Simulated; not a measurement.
# Boron (R-3m, 12 atoms a cell): a band-gap study from LDA to G0W0 at the band limit, part 2 of 3

Aim: a best estimate of the quasiparticle gap of Boron (R-3m, 12 atoms a cell), with each correction and its cost laid out.

Density functionals, hybrids, G0W0, plane waves, PAW. Known limits of the many-body steps: not at the basis limit.

So far. Step 4 (HSE06): The gap stands +0.57 eV against LDA. Step 5 (PBE0): The gap stands +1.23 eV against LDA.

In doubt: masses and optical values from hybrid runs of this build are listed as unsure (step 10), which bears on the screening that GW takes from such a start.

## 6. Dielectric tensor

ε∞ sets how strongly the crystal screens. Perturbation theory gives it with local fields and without a sum over empty bands.

This step: dielectric response by perturbation theory, LDA, plane waves, PAW.

The input, input.yaml:

```yaml
crystal:
  lattice:
    - [2.45895, 1.4196754444, 4.1935]
    - [-2.45895, 1.4196754444, 4.1935]
    - [0.0, -2.8393508888, 4.1935]
  atoms:
    - { symbol: B, position: [0.01019, 0.65361, 0.01019] }
    - { symbol: B, position: [0.01019, 0.01019, 0.65361] }
    - { symbol: B, position: [0.65361, 0.01019, 0.01019] }
    - { symbol: B, position: [0.98981, 0.34639, 0.98981] }
    - { symbol: B, position: [0.34639, 0.98981, 0.98981] }
    - { symbol: B, position: [0.98981, 0.98981, 0.34639] }
    - { symbol: B, position: [0.22118, 0.6306, 0.22118] }
    - { symbol: B, position: [0.22118, 0.22118, 0.6306] }
    - { symbol: B, position: [0.6306, 0.22118, 0.22118] }
    - { symbol: B, position: [0.77882, 0.3694, 0.77882] }
    - { symbol: B, position: [0.3694, 0.77882, 0.77882] }
    - { symbol: B, position: [0.77882, 0.77882, 0.3694] }
kpoints:
  mp_grid: { grid: [6, 6, 6] }
hamiltonian:
  xc: lda
scf:
  occupations: { method: fixed }
dielectric: {}
```

Started as:

```console
$ dft run input.yaml --threads 3 --pin off --max-ram 64512MiB --backend cuda --events-out ev --progress --plain --runs-dir out --devices 1 --max-vram 24GiB  # rebuilt from the run's record
```

Numbers of over 12 decimals in the logs are rounded to 6 here.

Output:

```text
GPUs: using 1 of 1 available (devices: 1).
[...]
GPU FFT provider: cuFFT
GPU libraries: cuBLAS 13.8.2, cuFFT 12.4.0, cuSOLVER 12.3.4
Crystal: 12 atoms, lattice volume = 87.835 Å³
Basis set: ecut = 420 eV, 1731 PW (Γ), exchange–correlation on 72×72×72 points (8 copies of the dense FFT grid, shifted against one another)
Bands: 30, of which v1, the nominal top of the filled ones, is band 18 counted from 1 (17 counted from 0)
Symmetry: 12 space group operations
k-points: 68 of 216 (irreducible under 2 space group operations, time reversal used)
[...]
GPU buffer pool allocated for 46656 grid points (all kernels)
[...]
SCF iter   1: F=—  HF=-1797.162779 eV  |F-HF|=—  |Δ(HF+E_count)|=         —  Δρ=7.51e-3  dr2=3.98e-2  ethr=1.77e-3  ⟨swp⟩=4.5  Hψ=9315  notcnv=0  defer=660
[...]
SCF iter   8: F=-1797.145270 eV  HF=-1797.145270 eV  |F-HF|=1.14e-12  |Δ(HF+E_count)|=  3.19e-10  Δρ=2.07e-7  dr2=1.62e-11  ethr=1.00e-12  ⟨swp⟩=8.2  Hψ=10386  notcnv=0
SCF 1 converged in 8 iterations: F = -1797.145270 eV  dr2 = 1.62e-11
[...]
the response reads at least the filled bands of the reference SCF and the lowest empty band at each k-point, and that SCF's band table does not vouch for those bands. The notice of the band table in this run's record says why
[...]
NSCF: frozen V_eff on 1 k-points
[...]
DFPT response loops at Γ: preconditioner auto → none (the input reference at scf.mixing.eps_inf says where Resta's filter doesn't serve); β = 0.50; Broyden in place of MSR1
[...]
Fermi energy:    8.727119 eV
[...]
--- Band table (eV; the first three rows and the last of 68) ---
  k-point 0: bands = [... 14 lower, 7.3692, 7.9075, 7.9075, 8.3724, 10.1693, 13.1980, 13.1980, 13.4093, ... 8 higher]
  k-point 1: bands = [... 14 lower, 7.0630, 7.4286, 7.5312, 8.0558, 10.4283, 12.1965, 12.6575, 13.9414, ... 8 higher]
  k-point 2: bands = [... 14 lower, 6.2713, 6.4067, 6.7314, 8.1242, 10.7753, 12.3488, 12.5420, 13.0493, ... 8 higher]
  k-point 67: bands = [... 14 lower, 5.8057, 6.9001, 6.9001, 8.7271, 11.3283, 11.4821, 11.4821, 13.5854, ... 8 higher]
--- Dielectric response (ions clamped): 3 representative field directions + reference, inside a basis on a mesh of 216 k-points (Σ response iterations 12) ---
  ε∞ (high-frequency dielectric tensor):
       10.215493    -0.000000     0.000000
        0.000000    10.215493     0.000000
        0.000000     0.000000     7.645903
  Born effective charges Z* (e; rows j = field, columns β = displacement):
    site 0:
        -0.25213   -0.03811   -0.02388
        -0.03811   -0.29614    0.01379
        -0.27241    0.15728    0.04585
    site 1:
        -0.31814   -0.00000    0.00000
         0.00000   -0.23012   -0.02758
[...]
site 2:
[...]
site 3:
[...]
site 4:
[...]
site 5:
[...]
site 6:
[...]
site 7:
[...]
site 8:
[...]
site 9:
[...]
site 10:
[...]
0.05306    0.03063   -0.04585
    site 11:
        -0.11297    0.00000    0.00000
         0.00000    0.66124    0.03277
         0.00000   -0.06127   -0.04585
  Z* charge neutrality: 8.767e-3 e pre-enforcement
  solved inside a basis spanned on kpoints, on 6×6×6 k-points, its susceptibility summed on 10×10×10: ε∞ is read to err by 4.0e-2, Z* by 5.1e-3 e (field_mesh: kpoints solves on kpoints); Z* is corrected for what the basis lacks
[key lines of the parts left out:]
SCF converged after 8 iterations
Free energy (F): -1797.145270 eV
```

Run time: 16 s. Hardware: 1 × NVIDIA H100 80GB HBM3 (shared by 3 runs) with 3 threads of AMD EPYC 7R13 (Zen 3), shared host; peak memory 1.6 GiB.

Numbers from this step:

* stated error of ε∞: 0.04

One over ε∞ averages 0.11, well under the quarter of exact exchange in PBE0, which by this rule of thumb may open the gap too far.

High-frequency dielectric tensor:

```
10.22  0.00  0.00
 0.00 10.22  0.00
 0.00  0.00  7.65
```

## 7. G0W0, 4×4×4 mesh, 92 empty bands, screening to 60 eV

Now the one-shot GW correction: screening in the RPA, then the self-energy of the levels asked for.

This step: G0W0 on LDA, plane waves, PAW.

input.yaml, as its differences from that of step 6:

```diff
@@ -19,3 +19,3 @@
 kpoints:
-  mp_grid: { grid: [6, 6, 6] }
+  mp_grid: { grid: [4, 4, 4] }
 hamiltonian:
@@ -24,2 +24,7 @@
   occupations: { method: fixed }
-dielectric: {}
+gw:
+  n_empty_bands: 92
+  ecut_chi: 60
+  qp_bands: [v4, c4]
+  qp_kpoints: band_edges
+  screening: { model: contour_deformation }
```

Output:

```text
GPUs: using 1 of 1 available (devices: 1).
[...]
GPU FFT provider: cuFFT
GPU libraries: cuBLAS 13.8.2, cuFFT 12.4.0, cuSOLVER 12.3.4
Crystal: 12 atoms, lattice volume = 87.835 Å³
Basis set: ecut = 420 eV, 1731 PW (Γ)
Bands: 30, of which v1, the nominal top of the filled ones, is band 18 counted from 1 (17 counted from 0)
Symmetry: 12 space group operations
[...]
k-points: 13 of 64
[...]
0    22     13.4095    -8.2713    -4.5561   -14.0327  0.7776    14.6166    14.6148  root
[...]
12    19     11.3281    -7.9198    -3.9292   -12.8423  0.7975    12.3310    12.3214  root
    12    20     11.4827    -8.5331    -3.8691   -13.4479  0.7962    12.5396    12.5283  root
    12    21     11.4827    -8.5331    -3.8691   -13.4479  0.7962    12.5396    12.5283  root
    12    22     13.5849    -7.3755    -5.4564   -13.9338  0.7571    14.6977    14.6867  root
[key lines of the parts left out:]
SCF converged after 6 iterations
Free energy (F): -1797.135496 eV
Fermi energy:    8.727306 eV
```

The job ended after 4 s (1 × NVIDIA H100 80GB HBM3 (shared by 3 runs) with 3 threads; peak memory 1.1 GiB; 5.9 s of CPU time).

This step gave:

| Item | Value |
| --- | --- |
| bands summed | 110 |
| RPA ε∞ on this mesh (eigenvalues) | 7.633, 10.53, 10.53 |
| plane waves in the screening matrix | 101 |
| G0W0 gap on the mesh | 1.718 eV |
| k of the valence top | -0.5, -0.5, -0.5 |
| k of the conduction bottom | 0, 0, 0 |
| starting gap on the mesh | 1.442 eV |
| least direct G0W0 gap on the computed points | 2.114 eV |

The gap on the mesh goes from 1.44 eV to 1.72 eV, a correction of +0.28 eV. Between the two edge states, bare exchange in place of the xc potential would open the gap by 4.86 eV, and correlation takes back 4.58 eV.

## 8. G0W0, 4×4×4 mesh, 262 empty bands, screening to 120 eV

Another rung: the empty bands reach about as high as the screening cutoff, so the two stay in balance.

input.yaml, as its differences from that of step 7:

```diff
@@ -25,4 +25,4 @@
 gw:
-  n_empty_bands: 92
-  ecut_chi: 60
+  n_empty_bands: 262
+  ecut_chi: 120
   qp_bands: [v4, c4]
```

Output:

```text
GPUs: using 1 of 1 available (devices: 1).
[...]
GPU FFT provider: cuFFT
GPU libraries: cuBLAS 13.8.2, cuFFT 12.4.0, cuSOLVER 12.3.4
Crystal: 12 atoms, lattice volume = 87.835 Å³
Basis set: ecut = 420 eV, 1731 PW (Γ)
Bands: 30, of which v1, the nominal top of the filled ones, is band 18 counted from 1 (17 counted from 0)
Symmetry: 12 space group operations
[...]
k-points: 13 of 64
[...]
0    22     13.4095    -8.2713    -5.0729   -14.0327  0.7720    14.0988    14.0980  root
[...]
12    19     11.3281    -7.9198    -4.3471   -12.8423  0.7926    11.9066    11.9036  root
    12    20     11.4827    -8.5331    -4.3250   -13.4479  0.7909    12.0758    12.0725  root
    12    21     11.4827    -8.5331    -4.3250   -13.4479  0.7909    12.0758    12.0725  root
    12    22     13.5849    -7.3755    -5.9277   -13.9338  0.7508    14.2220    14.2156  root
[key lines of the parts left out:]
SCF converged after 6 iterations
Free energy (F): -1797.135496 eV
Fermi energy:    8.727306 eV
```

Elapsed: 6.3 s, on 1 × NVIDIA H100 80GB HBM3 (shared by 3 runs) with 3 threads; peak memory 1.3 GiB; 10 s of CPU time.

This step gave:

```
bands summed                                 : 280
RPA ε∞ on this mesh (eigenvalues)            : 7.476, 10.27, 10.27
plane waves in the screening matrix          : 271
G0W0 gap on the mesh                         : 1.868 eV
k of the valence top                         : -0.5, -0.5, -0.5
k of the conduction bottom                   : 0, 0, 0
starting gap on the mesh                     : 1.442 eV
least direct G0W0 gap on the computed points : 2.248 eV
```

Against the run with 4×4×4 mesh, 92 empty bands, screening to 60 eV, the gap moves by +0.15 eV.

## 9. G0W0, 4×4×4 mesh, 564 empty bands, screening to 200 eV

input.yaml, as its differences from that of step 8:

```diff
@@ -25,4 +25,4 @@
 gw:
-  n_empty_bands: 262
-  ecut_chi: 120
+  n_empty_bands: 564
+  ecut_chi: 200.0
   qp_bands: [v4, c4]
```

Output:

```text
GPUs: using 1 of 1 available (devices: 1).
[...]
GPU FFT provider: cuFFT
GPU libraries: cuBLAS 13.8.2, cuFFT 12.4.0, cuSOLVER 12.3.4
Crystal: 12 atoms, lattice volume = 87.835 Å³
Basis set: ecut = 420 eV, 1731 PW (Γ)
Bands: 30, of which v1, the nominal top of the filled ones, is band 18 counted from 1 (17 counted from 0)
Symmetry: 12 space group operations
[...]
k-points: 13 of 64
[...]
GPU buffer pool allocated for 46656 grid points (all kernels)
[...]
SCF iter   1: F=—  HF=-1797.153366 eV  |F-HF|=—  |Δ(HF+E_count)|=         —  Δρ=7.59e-3  dr2=4.11e-2  ethr=1.77e-3  ⟨swp⟩=4.2  Hψ=1815  notcnv=0  defer=125
[...]
SCF iter   6: F=-1797.135496 eV  HF=-1797.135496 eV  |F-HF|=1.09e-8  |Δ(HF+E_count)|=   2.02e-6  Δρ=1.24e-5  dr2=6.35e-8  ethr=2.78e-10  ⟨swp⟩=9.5  Hψ=2079  notcnv=0
SCF 1 converged in 6 iterations: F = -1797.135496 eV  dr2 = 6.35e-8
[...]
G₀W₀ screening: q 1/13
[... further progress lines ...]
[...]
SCF converged after 6 iterations
Free energy (F): -1797.135496 eV
[...]
Internal energy: -1797.135496 eV  (E = F + TS)
E sigma→0 (E₀):  -1797.135496 eV
Fermi energy:    8.727306 eV
[...]
--- Band table (eV; the first three rows and the last of 13) ---
  k-point 0: bands = [... 14 lower, 7.3697, 7.9092, 7.9092, 8.3727, 10.1695, 13.1976, 13.1976, 13.4095, ... 8 higher]
  k-point 1: bands = [... 14 lower, 6.5174, 6.6443, 7.2164, 8.0848, 10.7135, 12.0085, 12.5919, 13.5981, ... 8 higher]
  k-point 2: bands = [... 14 lower, 6.0927, 6.8429, 7.0622, 8.1541, 10.6544, 11.9449, 12.3071, 13.5767, ... 8 higher]
  k-point 12: bands = [... 14 lower, 5.8067, 6.9004, 6.9004, 8.7273, 11.3281, 11.4827, 11.4827, 13.5849, ... 8 higher]
[...]
0    15      7.3697   -15.1656     1.2465   -13.4786  0.7827     6.9275     6.9292  root
     0    16      7.9092   -17.1281     2.0119   -14.5672  0.7754     7.3570     7.3602  root
     0    17      7.9092   -17.1281     2.0119   -14.5672  0.7754     7.3570     7.3602  root
     0    18      8.3727   -15.4807     0.7701   -14.4503  0.7894     8.1119     8.1123  root
     0    19     10.1695    -8.1854    -3.8012   -12.2361  0.8042    10.4194    10.4190  root
     0    20     13.1976    -7.3112    -5.8305   -13.6606  0.7602    13.7213    13.7165  root
     0    21     13.1976    -7.3112    -5.8305   -13.6606  0.7602    13.7213    13.7165  root
     0    22     13.4095    -8.2713    -5.2588   -14.0327  0.7717    13.9126    13.9121  root
     1    15      6.5174   -17.1659     2.3473   -14.1963  0.7636     5.8892     5.8951  root
     1    16      6.6443   -16.2407     1.5678   -14.2593  0.7760     6.2289     6.2307  root
     1    17      7.2164   -16.4750     1.8159   -14.1642  0.7760     6.7187     6.7215  root
     1    18      8.0848   -16.9939     1.8609   -14.6161  0.7780     7.5652     7.5679  root
     1    19     10.7135    -7.7711    -4.3635   -12.4672  0.7951    11.0470    11.0461  root
     1    20     12.0085    -8.1419    -4.7043   -13.2466  0.7895    12.4107    12.4090  root
     1    21     12.5919    -7.9674    -5.2547   -13.6989  0.7753    13.0718    13.0686  root
     1    22     13.5981    -7.5144    -5.7815   -13.7604  0.7592    14.0654    14.0627  root
     2    15      6.0927   -15.6604     1.5856   -13.5979  0.7753     5.6134     5.6158  root
     2    16      6.8429   -16.5434     1.9478   -14.1078  0.7719     6.3523     6.3551  root
     2    17      7.0622   -15.6609     1.3695   -13.9346  0.7813     6.7044     6.7055  root
     2    18      8.1541   -17.1838     1.9301   -14.7105  0.7771     7.6079     7.6109  root
     2    19     10.6544    -9.0055    -4.1146   -13.4339  0.7912    10.9689    10.9681  root
     2    20     11.9449    -8.0934    -5.2269   -13.6750  0.7778    12.3010    12.2996  root
     2    21     12.3071    -7.7224    -4.9953   -13.1742  0.7843    12.7659    12.7635  root
     2    22     13.5767    -8.1220    -5.1864   -13.6419  0.7817    13.9114    13.9102  root
[...]
12    15      5.8067   -15.8752     1.8583   -13.5745  0.7707     5.3616     5.3643  root
    12    16      6.9004   -15.5026     1.3528   -13.7728  0.7814     6.5220     6.5233  root
    12    17      6.9004   -15.5026     1.3528   -13.7728  0.7814     6.5220     6.5233  root
    12    18      8.7273   -15.3788     0.5668   -14.5712  0.7913     8.4862     8.4866  root
    12    19     11.3281    -7.9198    -4.4964   -12.8423  0.7917    11.7559    11.7543  root
    12    20     11.4827    -8.5331    -4.4884   -13.4479  0.7899    11.9107    11.9091  root
    12    21     11.4827    -8.5331    -4.4884   -13.4479  0.7899    11.9107    11.9091  root
    12    22     13.5849    -7.3755    -6.0868   -13.9338  0.7500    14.0603    14.0565  root
```

Wall time 19 s (1 × NVIDIA H100 80GB HBM3 (shared by 3 runs) with 3 threads); peak memory 2 GiB; 34 s of CPU time.

Numbers from this step:

* bands summed: 582
* RPA ε∞ on this mesh (eigenvalues): 7.469, 10.25, 10.25
* plane waves in the screening matrix: 549
* q-points in the mesh: 64
* G0W0 gap on the mesh: 1.932 eV
* k of the valence top: -0.5, -0.5, -0.5
* k of the conduction bottom: 0, 0, 0
* starting gap on the mesh: 1.442 eV
* Z at the valence top: 0.7913
* Z at the conduction bottom: 0.8042
* least direct G0W0 gap on the computed points: 2.307 eV

Against the run with 4×4×4 mesh, 262 empty bands, screening to 120 eV, the gap moves by +0.06 eV.

Limits: finite bands, cutoff and mesh. v1 is the top filled band, c1 the lowest empty one. Levels before and after the correction, in eV, zero at the valence-band top of each column:

```
           conduction bottom  valence top
Kohn-Sham               1.44         0.00
     G0W0               1.93         0.00
```

```
                            level  occupation  energy (eV)
Kohn-Sham                 Γ v3-v2           2       -0.818
Kohn-Sham                    Γ v1           2       -0.355
Kohn-Sham                    Γ c1           0        1.442
Kohn-Sham                 Γ c2-c3           0        4.470
Kohn-Sham  (-0.5 -0.5 -0.5) v3-v2           2       -1.827
Kohn-Sham     (-0.5 -0.5 -0.5) v1           2        0.000
Kohn-Sham     (-0.5 -0.5 -0.5) c1           0        2.601
Kohn-Sham  (-0.5 -0.5 -0.5) c2-c3           0        2.755
     G0W0                 Γ v3-v2           2       -1.126
     G0W0                    Γ v1           2       -0.374
     G0W0                    Γ c1           0        1.932
     G0W0                 Γ c2-c3           0        5.230
     G0W0  (-0.5 -0.5 -0.5) v3-v2           2       -1.963
     G0W0     (-0.5 -0.5 -0.5) v1           2        0.000
     G0W0     (-0.5 -0.5 -0.5) c1           0        3.268
     G0W0  (-0.5 -0.5 -0.5) c2-c3           0        3.422
```

The parts of the quasiparticle energy at the two band edges (eV; QP = start + Σx + Σc − Vxc):

```
      run               edge  start      Σx     Σc     Vxc     Z     QP
110 bands        valence top   8.73  -15.38   1.32  -14.57  0.80   9.23
110 bands  conduction bottom  10.17   -8.19  -3.27  -12.24  0.81  10.95
280 bands        valence top   8.73  -15.38   0.78  -14.57  0.79   8.70
280 bands  conduction bottom  10.17   -8.19  -3.66  -12.24  0.81  10.56
582 bands        valence top   8.73  -15.38   0.57  -14.57  0.79   8.49
582 bands  conduction bottom  10.17   -8.19  -3.80  -12.24  0.80  10.42
```

## 10. G0W0@HSE06, 4×4×4 mesh, 564 empty bands, screening to 200 eV

One-shot GW remembers its start. Another functional's orbitals and levels show by how much.

This step: G0W0 on HSE06, plane waves, PAW.

input.yaml, as its differences from that of step 9:

```diff
@@ -21,3 +21,3 @@
 hamiltonian:
-  xc: lda
+  xc: hse06
 scf:
```

Output:

```text
GPUs: using 1 of 1 available (devices: 1).
[...]
GPU FFT provider: cuFFT
GPU libraries: cuBLAS 13.8.2, cuFFT 12.4.0, cuSOLVER 12.3.4
Crystal: 12 atoms, lattice volume = 87.835 Å³
Basis set: ecut = 420 eV, 1731 PW (Γ)
Bands: 30, of which v1, the nominal top of the filled ones, is band 18 counted from 1 (17 counted from 0)
Symmetry: 12 space group operations
[...]
k-points: 13 of 64
[...]
0    21     14.1892    -7.1778    -5.4795   -12.5276  0.7870    14.0596    14.0593  root
     0    22     14.2686    -8.1877    -4.9310   -13.0483  0.7960    14.1982    14.1982  root
[...]
12    19     11.9785    -7.8295    -4.2552   -12.0631  0.8144    11.9569    11.9569  root
    12    20     12.1529    -8.4171    -4.2615   -12.6624  0.8133    12.1367    12.1367  root
    12    21     12.1529    -8.4171    -4.2615   -12.6624  0.8133    12.1367    12.1367  root
    12    22     14.5958    -7.2662    -5.6966   -12.7806  0.7784    14.4141    14.4136  root
[key lines of the parts left out:]
Free energy (F): -1872.244586 eV
Fermi energy:    8.657751 eV
```

Wall time 58 s (1 × NVIDIA H100 80GB HBM3 (shared by 3 runs) with 3 threads); peak memory 2.2 GiB.

Numbers from this step:

```
bands summed                                 : 582
RPA ε∞ on this mesh (eigenvalues)            : 6.245, 8.259, 8.259
plane waves in the screening matrix          : 549
G0W0 gap on the mesh                         : 2.167 eV
k of the valence top                         : -0.5, -0.5, -0.5
k of the conduction bottom                   : 0, 0, 0
starting gap on the mesh                     : 2.011 eV
least direct G0W0 gap on the computed points : 2.549 eV
```

Against the run with 4×4×4 mesh, 564 empty bands, screening to 200 eV on LDA, the gap moves by +0.23 eV, while the start moved by +0.57 eV.

(Continued in part 3 of 3.)

[Paths, hosts, dates, memory and timing lines, banners, echoed tables and standing remarks are left out of the program output.]

[Logs are printed without paths, hosts, clocks, repeated set-up lines and the standing remarks that a program may print on its own settings, such as how far it seeks lower states.]

[Runs of the session that timed out or met a known fault of the program may be left out.]

[Cells called generated may have been cut or substituted from an entry of the Crystallography Open Database or the Materials Project.]

[Hosts, paths, dates, database ids (printed as entryN), source tags and the programs' standing remarks are cut or masked in the printed files.]
